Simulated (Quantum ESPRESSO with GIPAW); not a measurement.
# Working through the 17O shielding tensor of TeO2

A GIPAW calculation (PBEsol, plane-wave PAW, Quantum ESPRESSO with GIPAW in a patched development version; no macroscopic shape term) gives this shielding tensor, in ppm and Cartesian axes, for one O site of TeO2 (atom 5; bound to Te2; site symmetry 1):

```
     23.18       -2.84      -15.31
      3.51       26.16      -23.38
    -20.06      -35.58      -11.40
```

The cell is the P4_12_12 form of a database entry, atoms relaxed, static and at 0 K, with no spin-orbit coupling beside its heavy atoms.

**Task.** Find the isotropic shielding, the principal values, span and skew, and the reduced anisotropy and asymmetry.

1. The isotropic value is a third of the trace: (23.18 + 26.16 − 11.40) / 3 = 12.6 ppm.

2. Line positions depend to first order on the symmetric part alone, (σ + σᵀ)/2. The antisymmetric part, at most 6.1 ppm here, drops out. Less the isotropic value, the symmetric part is

```
     10.53        0.34      -17.68
      0.34       13.51      -29.48
    -17.68      -29.48      -24.05
```

3. For this traceless matrix D, let p = tr(D²)/6 = 539.3 and q = det(D)/2 = -8226. With φ = arccos(q / p^(3/2)) / 3 = 43.69°, the eigenvalues are 2√p cos(φ + 120°·m): 33.6, 11.0 and -44.6. So σ11 = -31.9, σ22 = 23.6 and σ33 = 46.2 ppm.

4. Span Ω = σ33 − σ11 = 78.2 ppm. Skew κ = 3(σ_iso − σ22)/Ω = -0.42.

5. In the Haeberlen order, zz is the value farthest from σ_iso (-31.9), yy the nearest (23.6). The reduced anisotropy is σ_zz − σ_iso = -44.6 ppm and η = (σ_yy − σ_xx)/(σ_zz − σ_iso) = 0.51.

6. From the shielding alone, a static powder pattern of a rigid site is 78.2 ppm wide, with its peak 22.6 ppm from the most shielded edge; the quadrupolar coupling of this nucleus reshapes it and can swamp it.

Wall times in the study that this comes from, which may hold more runs than are used here (PBEsol, TeO2, 12 atoms, k-mesh 6×6×4, cutoff 55 Ry), all on 4 MPI ranks of Arm Neoverse V2, shared host:

| program | run | wall time |
| --- | --- | --- |
| Quantum ESPRESSO's pw.x | SCF | 5.8 min |
| Quantum ESPRESSO's gipaw.x | NMR shieldings | 31 min |

Each time is that of one step. Some steps read the files of earlier runs, which need not all be listed here.

[Banner, clock, file and message-heading lines were taken out of the pw.x and gipaw.x logs.]

[Logs are printed without paths, hosts, clocks, repeated set-up lines and the standing remarks that a program may print on its own settings, such as how far it seeks lower states.]

[Hosts, paths, dates, database ids (printed as entryN), source tags and the programs' standing remarks are cut or masked in the printed files.]

[This study's Quantum ESPRESSO runs used a patched development version (8.0dev).]
